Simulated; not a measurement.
# PtSe2 (model structure): convergence and level of theory in optics

Settings are changed, step by step, from a base run on PtSe2 (model structure). The cell was made here by substitution or stacking, whether or not such a phase is known.

Method: DFT, PBE, plane-wave PAW, default files, scalar-relativistic, independent-particle optical response without local fields.

Most raw output is cut from this account.

**1. The starting structure**

The cell holds 3 atoms: 1 Pt and 2 Se. Its edges and angles: a = 3.695 Å, b = 3.695 Å, c = 28.592 Å, α = 90.0°, β = 90.0°, γ = 120.0°. All Te replaced by Se in a single layer of Te2Pt. Vacuum lies along c. The height across the vacuum is the one that the program set for its solve, not the one typed.

**2. Relaxation**

Spectra hang on bond lengths, so the cell is first brought to its minimum.

This step: DFT, PBE, plane-wave PAW, default files, scalar-relativistic, relaxation.

Contents of input.yaml:

```yaml
crystal:
  lattice:
    - [3.69465049, 0.0, 0.0]
    - [-1.84732524, 3.19966118, 0.0]
    - [0.0, 0.0, 18.6005]
  atoms:
    - { symbol: Pt, position: [0.33333333, 0.66666667, 0.5] }
    - { symbol: Se, position: [0.0, 0.0, 0.56440672] }
    - { symbol: Se, position: [0.66666667, 0.33333333, 0.43559328] }
  periodic: [true, true, false]
kpoints:
  mp_grid: { grid: [8, 8, 1] }
scf:
  occupations: { method: fermi_dirac, width: 0.05 }
hamiltonian:
  xc: pbe
  pseudopotentials: { kind: paw }
output:
  forces: true
  stress: true
relax:
  f_tol: 0.02
  max_steps: 50
  cell: {}
```

The run is started by

```console
$ dft run input.yaml --threads 4 --pin off --max-ram 8192MiB --backend cpu --events-out ev --progress --plain --runs-dir out
```

Run time: 6.1 s. Hardware: 4 threads of Intel Xeon Platinum 8559C (Emerald Rapids), shared host; peak memory 0.75 GiB.

With the open boundary the program solves in a cell lengthened to 28.6 Å along the normal; volumes below are of that cell.

Relaxation path:

```
step  energy less that of the first step (eV)  largest force component (eV/Å)  volume (Å³)
   1                                   0.0000                          1.8257       338.00
   2                                  -0.2001                          0.7758       343.36
   3                                  -0.2598                          0.0968       347.67
   4                                  -0.2606                          0.0044       347.91
  5*                                  -0.2610                          0.0042       347.91
```

Relaxation steps marked * repeat the geometry before them on a plane-wave basis chosen anew for their cell, so energy and pressure can jump there.

Forces are held to the 12 operations that the run works with; a distortion that breaks them can't arise in this run.

```
cell as run  before  after  change
      a (Å)   3.695  3.748  +1.5 %
      b (Å)   3.695  3.748  +1.5 %
```

The atoms that moved most (Å, along periodic axes as changes of fractional coordinates times the final cell, across vacuum about the mean position):

```
atom     dx     dy      dz  length
 Se2  0.000  0.000   0.110   0.110
 Se3  0.000  0.000  -0.110   0.110
```

The relaxed structure:

```xyz
3
Lattice="3.7484 0.0000 0.0000 -1.8742 3.2462 0.0000 0.0000 0.0000 28.5920" Properties=species:S:1:pos:R:3
Pt    0.0000    2.1641    9.3003
Se    0.0000    0.0000   10.6079
Se    1.8742    1.0821    7.9926
```

The relaxation ends with a largest force component of 0.0042 eV/Å.

**3. Spectrum**

With the density converged, the vertical transitions are summed over the zone.

This step: DFT, PBE, plane-wave PAW, default files, scalar-relativistic, independent-particle optical response without local fields.

Contents of input.yaml:

```yaml
crystal:
  lattice:
    - [3.7483871991, -2.9e-09, 0.0]
    - [-1.874193597, 3.2461985391, 0.0]
    - [0.0, 0.0, 17.62]
  atoms:
    - { symbol: Pt, position: [0.3333333333, 0.6666666667, 0.5] }
    - { symbol: Se, position: [0.0, 0.0, 0.5742150651] }
    - { symbol: Se, position: [0.6666666667, 0.3333333333, 0.4257849349] }
kpoints:
  mp_grid: { grid: [8, 8, 1] }
scf:
  occupations: { method: fixed }
hamiltonian:
  xc: pbe
  pseudopotentials: { kind: paw }
output:
  optics:
    e_range: [0, 15]
    de: 0.05
    sigma: 0.1
    nscf_kmesh: { grid: [15, 15, 1] }
    bands: { spectra_wanted_up_to: 15 }
```

Elapsed: 15 s, on 4 threads; peak memory 1.3 GiB.

Numbers from this step:

```
static polarisability along x                         : 8.546 Å
onset (0.5 % absorbance, or the direct gap if higher) : 1.551 eV
strongest absorbance peak                             : 6.347 eV
peak absorbance                                       : 20.90 %
least direct gap on the mesh                          : 1.551 eV
bands summed                                          : 69
spectra valid up to                                   : 20.59 eV
program's estimate of the k-sum error in Im epsilon   : 0.14 %
electrons in the f-sum                                : 21.59
```

The absorbance of the free sheet, E ∥ x or y has structure finer than the step of the table below, so its rows give means over 0.25 eV, whole bins alone (the curve runs from 0 to 15 eV). Peaks (eV: height): 1.850: 19.9, 2.750: 16.2, 3.550: 11.9, 5.100: 7.80, 6.350: 20.9, 10.850: 11.7, 12.300: 15.6.

Table of absorbance of the free sheet, E ∥ x or y by photon energy; means over each step:

```
photon energy (eV)  absorbance of the free sheet, E ∥ x or y (%)
              1.00                                             0
              1.25                                        0.0718
              1.50                                          6.14
              1.75                                          17.4
              2.00                                          16.3
              2.25                                          11.5
              2.50                                          12.0
              2.75                                          15.4
              3.00                                          11.6
              3.25                                          9.04
              3.50                                          10.9
              3.75                                          10.2
              4.00                                          7.76
              4.25                                          6.12
              4.50                                          6.05
              4.75                                          6.07
              5.00                                          6.28
              5.25                                          5.66
              5.50                                          5.94
              5.75                                          11.2
              6.00                                          16.0
              6.25                                          18.9
              6.50                                          17.2
              6.75                                          12.0
              7.00                                          11.3
              7.25                                         10.00
              7.50                                          5.93
              7.75                                          5.11
              8.00                                          4.98
              8.25                                          4.82
              8.50                                          4.62
              8.75                                          4.14
              9.00                                          4.54
              9.25                                          5.84
              9.50                                          7.52
              9.75                                          6.78
             10.00                                          7.44
             10.25                                          7.95
             10.50                                          8.53
             10.75                                          10.6
             11.00                                          10.6
             11.25                                          9.50
             11.50                                          10.6
             11.75                                          9.65
             12.00                                          9.44
             12.25                                          13.8
             12.50                                          10.0
             12.75                                          8.50
             13.00                                          8.75
             13.25                                          7.89
             13.50                                          7.59
             13.75                                          7.06
             14.00                                          7.29
             14.25                                          6.80
             14.50                                          6.56
             14.75                                          7.00
```

**4. Scissors of 1.5 eV**

A scissors shift moves all empty bands up rigidly, as a cheap stand-in for the quasiparticle correction.

Edit input.yaml of step 3 so:

```diff
@@ -21,2 +21,3 @@
     sigma: 0.1
+    scissors: 1.5
     nscf_kmesh: { grid: [15, 15, 1] }
```

The job ended after 14 s (4 threads; peak memory 1.3 GiB).

Read-outs, printed or worked out from the files:

- static polarisability along x: 5.481 Å
- onset (0.5 % absorbance, or the direct gap if higher): 3.051 eV
- strongest absorbance peak: 3.329 eV
- peak absorbance: 30.39 %
- least direct gap on the mesh: 3.051 eV
- bands summed: 63
- spectra valid up to: 21.00 eV
- electrons in the f-sum: 20.94

The absorbance of the free sheet has structure finer than the step of the table below, so its rows give means over 0.5 eV, whole bins alone (the curve runs from 0 to 15 eV). Peaks (eV: height): base run 1.85: 19.9, 2.75: 16.2, 3.55: 11.9, 5.10: 7.80, 6.35: 20.9, 10.85: 11.7, 12.30: 15.6; scissors of 1.5 eV 3.35: 30.3, 4.25: 22.7, 5.05: 16.1, 7.85: 24.4, 13.80: 17.1.

The runs together. Absorbance of the free sheet against photon energy; means over each step:

```
photon energy (eV)  base run (%)  scissors of 1.5 eV (%)
               1.0        8.9e-5                       0
               1.5          6.95                       0
               2.0          16.1                       0
               2.5          12.5                  1.9e-4
               3.0          12.0                    11.7
               3.5          10.3                    24.7
               4.0          8.02                    18.4
               4.5          6.00                    16.9
               5.0          6.35                    14.1
               5.5          6.48                    10.7
               6.0          15.6                    7.83
               6.5          16.8                    8.09
               7.0          11.5                    8.07
               7.5          6.30                    18.7
               8.0          4.95                    19.8
               8.5          4.57                    13.5
               9.0          4.63                    7.44
               9.5          7.07                    5.82
              10.0          7.35                    5.33
              10.5          8.73                    5.36
              11.0          10.5                    8.09
              11.5          10.2                    8.36
              12.0          10.3                    9.84
              12.5          10.7                    11.7
              13.0          8.54                    11.4
              13.5          7.49                    11.4
              14.0          7.14                    11.9
              14.5          6.73                    9.42
```

The static polarisability goes from 8.55 to 5.48 Å, the least direct gap goes from 1.55 to 3.05 eV, the onset goes from 1.55 to 3.05 eV and the strongest peak, at 6.35 eV before, now lies at 3.33 eV, at about the same cost.

**5. Functional PBEsol**

Another local or semilocal functional on the same cell shows how much of the result is the choice of functional.

This step: DFT, PBEsol, plane-wave PAW, default files, scalar-relativistic, independent-particle optical response without local fields.

Edit input.yaml of step 4 so:

```diff
@@ -14,3 +14,3 @@
 hamiltonian:
-  xc: pbe
+  xc: pbesol
   pseudopotentials: { kind: paw }
@@ -21,3 +21,2 @@
     sigma: 0.1
-    scissors: 1.5
     nscf_kmesh: { grid: [15, 15, 1] }
```

Run time: 14 s. Hardware: 4 threads; peak memory 1.3 GiB.

Read-outs, printed or worked out from the files:

| Property | Result |
| --- | --- |
| static polarisability along x | 8.768 Å |
| onset (0.5 % absorbance, or the direct gap if higher) | 1.522 eV |
| strongest absorbance peak | 6.294 eV |
| peak absorbance | 20.39 % |
| least direct gap on the mesh | 1.522 eV |
| bands summed | 69 |
| spectra valid up to | 20.67 eV |
| electrons in the f-sum | 21.63 |

The absorbance of the free sheet has structure finer than the step of the table below, so its rows give means over 0.5 eV, whole bins alone (the curve runs from 0 to 15 eV). Peaks (eV: height): base run 1.85: 19.9, 2.75: 16.2, 3.55: 11.9, 5.10: 7.80, 6.35: 20.9, 10.85: 11.7, 12.30: 15.6; functional PBEsol 1.80: 20.0, 2.75: 16.2, 3.55: 11.9, 6.30: 20.4, 7.15: 12.5, 10.85: 12.0, 12.25: 15.9.

The runs together. The absorbance of the free sheet by photon energy; means over each step:

```
photon energy (eV)  base run (%)  functional PBEsol (%)
               1.0        8.9e-5                 5.1e-4
               1.5          6.95                   8.18
               2.0          16.1                   15.5
               2.5          12.5                   12.5
               3.0          12.0                   11.7
               3.5          10.3                   10.3
               4.0          8.02                   7.98
               4.5          6.00                   5.98
               5.0          6.35                   6.62
               5.5          6.48                   7.26
               6.0          15.6                   16.5
               6.5          16.8                   16.2
               7.0          11.5                   10.9
               7.5          6.30                   6.40
               8.0          4.95                   4.84
               8.5          4.57                   4.64
               9.0          4.63                   4.78
               9.5          7.07                   7.26
              10.0          7.35                   7.41
              10.5          8.73                   8.90
              11.0          10.5                   10.6
              11.5          10.2                   10.2
              12.0          10.3                   10.8
              12.5          10.7                   9.90
              13.0          8.54                   8.49
              13.5          7.49                   7.35
              14.0          7.14                   6.97
              14.5          6.73                   6.61
```

The static polarisability goes from 8.55 to 8.77 Å, the least direct gap goes from 1.55 to 1.52 eV, the onset goes from 1.55 to 1.52 eV and the strongest peak goes from 6.35 to 6.29 eV, at about the same cost.

**6. Another setting tried**

In this try the input is made faulty on purpose, to show what that does.

This step: DFT, PBE, plane-wave PAW, default files, scalar-relativistic, independent-particle optical response without local fields.

Edit input.yaml of step 5 so:

```diff
@@ -13,4 +13,5 @@
   occupations: { method: fixed }
+  max_iter: 60
 hamiltonian:
-  xc: pbesol
+  xc: pbe
   pseudopotentials: { kind: paw }
@@ -20,3 +21,3 @@
     de: 0.05
-    sigma: 0.1
+    sigma: "0.1 ev"
     nscf_kmesh: { grid: [15, 15, 1] }
```

Wall time 0.02 s (4 threads); peak memory 0.031 GiB.

The run ended with an error.

The program's message: “Error: YAML parse error: error: line 22 column 12: unknown unit factor `ev` — a unit is read by its exact case: `eV` is a unit here, `ev` is not”

The change that led to it: output.optics.sigma = "0.1 ev".

The cure is to go back to the base run's input.

**7. Settings drawn wide**

A run with unusual but legal settings.

Contents of input.yaml:

```yaml
crystal:
  lattice:
    - [3.7483871991, -2.9e-09, 0.0]
    - [-1.874193597, 3.2461985391, 0.0]
    - [0.0, 0.0, 17.62]
  atoms:
    - { symbol: Pt, position: [0.3333333333, 0.6666666667, 0.5], spin: 0.5 }
    - { symbol: Se, position: [0.0, 0.0, 0.5742150651], spin: -1.0 }
    - { symbol: Se, position: [0.6666666667, 0.3333333333, 0.4257849349], spin: 0.5 }
kpoints:
  mp_grid: { grid: [8, 8, 1] }
scf:
  occupations: { method: fixed }
  initial_density: { chi_scale: 0.1 }
hamiltonian:
  xc: pbe
  pseudopotentials: { kind: paw }
output:
  optics:
    e_range: [0, 15]
    de: 0.05
    sigma: 0.1
    nscf_kmesh: { grid: [15, 15, 1] }
    bands: { spectra_wanted_up_to: 15 }
magnetization:
  spin_polarized: true
basis:
  ecutwfc: "550 eV"
```

It took 52 s on 4 threads; peak memory 1.8 GiB; 3.2 min of CPU time.

This step gave:

* static polarisability along x: 8.544 Å
* onset (0.5 % absorbance, or the direct gap if higher): 1.552 eV
* strongest absorbance peak: 6.346 eV
* peak absorbance: 20.83 %
* least direct gap on the mesh: 1.552 eV
* spectra valid up to: 20.58 eV
* program's estimate of the k-sum error in Im epsilon: 0.15 %
* electrons in the f-sum: 21.58

(Continued in part 2 of 2.)

[Logs are printed without paths, hosts, clocks, repeated set-up lines and the standing remarks that a program may print on its own settings, such as how far it seeks lower states.]

[Hosts, paths, dates, database ids (printed as entryN), source tags and the programs' standing remarks are cut or masked in the printed files.]
